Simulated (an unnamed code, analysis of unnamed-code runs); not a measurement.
# MgSc2S4 (Fd-3m), nudged elastic band: V_S hop (3.5 Å) (q = +2), part 2 of 3

Wanted: path and barrier of a jump of S in MgSc2S4 (Fd-3m) at charge +2. The case: V_S hop (3.5 Å), in a cell of 112 host atoms with 1 S taken out.

unnamed code; plane-wave PAW DFT, PBEsol; nudged elastic band between two relaxed defect structures at fixed charge in a uniform background.

So far: Set-up; Relaxation of the start point, charge +2.

### 3. Relaxation of the end point, charge +2

Level of this step: plane-wave PAW DFT, PBEsol; relaxation of all atoms of a defect supercell at fixed charge in a uniform background (unnamed code).

The end point is relaxed in the same cell and settings, so that the two energies compare. Atoms more than 3.2 Å from the middle of the hop start where the first relaxation left them, the nearer ones on or close to their ideal places, with small random displacements.

qp2_c112k1s.end/input.yaml

```yaml
crystal:
  lattice:
    - [0.0, 10.5807131, 10.5807131]
    - [10.5807131, 0.0, 10.5807131]
    - [10.5807131, 10.5807131, 0.0]
  atoms:
    - { symbol: Mg, position: [-0.0001064, -0.00020809, 0.00056349] }
    - { symbol: Mg, position: [0.12075604, 0.12065162, 0.13467223] }
[... 1 atom line left out ...]
    - { symbol: Sc, position: [0.3125, 0.3125, 0.0625] }
[... 12 atom lines left out ...]
    - { symbol: Sc, position: [0.3125, 0.3125, 0.8125] }
[... 3 atom lines left out ...]
    - { symbol: S, position: [0.42286495, 0.19267122, 0.69753449] }
    - { symbol: S, position: [0.43345861, 0.43345861, 0.93345861] }
    - { symbol: S, position: [0.433675, 0.433675, 0.698976] }
[... 2 atom lines left out ...]
    - { symbol: S, position: [0.43345861, 0.19962418, 0.93345861] }
    - { symbol: S, position: [0.19277825, 0.42275339, 0.69753427] }
    - { symbol: Mg, position: [0.00199368, 0.49936807, -0.00069297] }
[... 14 atom lines left out ...]
    - { symbol: Mg, position: [0.12700539, 0.62374914, 0.62564361] }
[... 2 atom lines left out ...]
    - { symbol: Sc, position: [0.3125, 0.5625, 0.8125] }
[... 5 atom lines left out ...]
    - { symbol: S, position: [0.19280419, 0.68693943, 0.69768082] }
[... 22 atom lines left out ...]
    - { symbol: Sc, position: [0.5625, 0.3125, 0.8125] }
[... 35 atom lines left out ...]
    - { symbol: S, position: [0.69245987, 0.92731723, 0.6878198] }
total_charge: 2
basis:
  ecutwfc: 420
  xc_grid: 2
hamiltonian:
  xc: pbesol
kpoints:
  mp_grid: { grid: [1, 1, 1], shift: [0.25, 0.25, 0.25] }
scf:
  occupations: { method: fixed }
  max_iter: 100
output:
  forces: true
relax:
  f_tol: 0.02
  max_steps: 70
  random_displacement: { amplitude: 0.01, seed: 4102 }
```

The run is started by

```bash
> dft run input.yaml --threads 32 --pin off --max-ram 84787MiB --backend cuda --events-out ev --progress --plain --runs-dir out --max-vram 78GiB
```

Numbers of over 12 decimals in the logs are rounded to 6 here.

The program printed:

```text
[...]
Crystal: 111 atoms, lattice volume = 2369.053 Å³
Basis set: ecut = 420 eV, 45911 PW (Γ), exchange–correlation on 216×216×216 points (8 copies of the dense FFT grid, shifted against one another)
Bands: 555, of which v1, the nominal top of the filled ones, is band 444 counted from 1 (443 counted from 0)
Symmetry: 1 space group operations
k-points: 1
[...]
SCF iter   1: F=—  HF=-154117.519718 eV  |F-HF|=—  |Δ(HF+E_count)|=         —  Δρ=6.08e-3  dr2=2.77e0  ethr=1.77e-3  ⟨swp⟩=6.0  Hψ=1765  notcnv=0  defer=109
[...]
SCF iter   2: F=—  HF=-154117.018061 eV  |F-HF|=—  |Δ(HF+E_count)|=   5.02e-1  Δρ=2.39e-3  dr2=4.92e-1  ethr=3.12e-4  ⟨swp⟩=3.0  Hψ=722  notcnv=0  defer=108
[...]
SCF iter   8: F=-154116.902332 eV  HF=-154116.902332 eV  |F-HF|=7.97e-7  |Δ(HF+E_count)|=   9.14e-6  Δρ=9.60e-6  dr2=3.95e-6  ethr=1.13e-9  ⟨swp⟩=4.0  Hψ=1795  notcnv=0
SCF 1 converged in 8 iterations: F = -154116.902332 eV  dr2 = 3.95e-6
[...]
- { symbol: S, position: [0.936294, 0.199691, 0.432265] }
[...]
- { symbol: Mg, position: [0.500514, -2.745597887660045e-5, 0.499635] }
    - { symbol: Mg, position: [0.634829, 0.120798, 0.620419] }
    - { symbol: Sc, position: [0.813397, 0.312485, 0.812135] }
    - { symbol: Sc, position: [0.813434, 0.312486, 0.561670] }
    - { symbol: Sc, position: [0.813425, 0.062057, 0.812127] }
    - { symbol: Sc, position: [0.563958, 0.312169, 0.811755] }
[...]
- { symbol: Mg, position: [0.499293, 0.499554, -0.000830] }
    - { symbol: Mg, position: [0.606477, 0.631315, 0.130916] }
[...]
- { symbol: Mg, position: [0.499441, 0.499564, 0.501519] }
    - { symbol: Mg, position: [0.635185, 0.624009, 0.620270] }
    - { symbol: Sc, position: [0.816445, 0.812434, 0.811978] }
    - { symbol: Sc, position: [0.811715, 0.812464, 0.563492] }
    - { symbol: Sc, position: [0.816358, 0.559216, 0.812099] }
    - { symbol: Sc, position: [0.563838, 0.809549, 0.817251] }
[...]
- { symbol: S, position: [0.691770, 0.690452, 0.695443] }
    - { symbol: S, position: [0.937841, 0.696676, 0.932552] }
    - { symbol: S, position: [0.936314, 0.932665, 0.699307] }
    - { symbol: S, position: [0.691798, 0.922592, 0.695366] }
```

Elapsed: 20 s, on 1 × NVIDIA GB200 with 32 threads of Arm Neoverse V2, shared host; peak memory 1.7 GiB; 77 s of CPU time.

Relaxation path:

```tsv
step	energy less that of the first step (eV)	largest force component (eV/Å)
1	0.0000	2.1143
2	-1.3732	0.4889
3	-1.8449	0.3038
4	-1.9719	0.1934
5	-2.0348	0.0945
6	-2.0718	0.0901
7	-2.1024	0.0696
8	-2.1359	0.0797
9	-2.1689	0.0596
10	-2.1925	0.0658
11	-2.1978	0.0686
12	-2.2184	0.1005
13	-2.2724	0.1961
14	-2.3643	0.3058
15	-2.4971	0.3865
16	-2.6511	0.4040
17	-2.7807	0.2133
18	-2.8601	0.0794
19	-2.8637	0.0416
20	-2.8647	0.0106
```

The atoms that moved most (Å, from the sites as typed, ahead of the random displacement):

```tsv
atom	dx	dy	dz	length
Mg28	1.001	-1.000	-0.997	1.731
Mg98	0.995	0.993	-0.999	1.724
Mg85	0.259	-0.004	-0.258	0.366
Sc46	-0.017	0.012	0.362	0.362
Sc4	-0.016	0.356	0.016	0.357
Sc17	-0.354	0.011	0.015	0.355
S51	-0.276	0.041	0.015	0.279
S48	-0.015	-0.045	0.275	0.279
```

Neighbours of S23 at the end:

```tsv
atom	distance (Å)
Mg98	2.478
Sc17	2.537
Sc46	2.538
Sc75	2.593
S22	3.433
S26	3.435
S52	3.617
S27	3.617
```

Numbers from this step:

```yaml
free_energy: -154119.7670 eV
r_m_s_move_of_the_farther_half_of_the_atoms: 0.06676 Å
largest_move_from_the_ideal_geometry_of_this_structure_a_common_shift_of_the_far_atoms_taken_out: 1.712 Å
```

The relaxation gained 2.865 eV and ended with a largest force component of 0.011 eV/Å. The end lies within 1 meV of the start.

(Part 2 of 3 ends here.)

[Logs are printed without paths, hosts, clocks, repeated set-up lines and the standing remarks that a program may print on its own settings, such as how far it seeks lower states.]

[Hosts, paths, dates, database ids (printed as entryN), source tags and the programs' standing remarks are cut or masked in the printed files.]
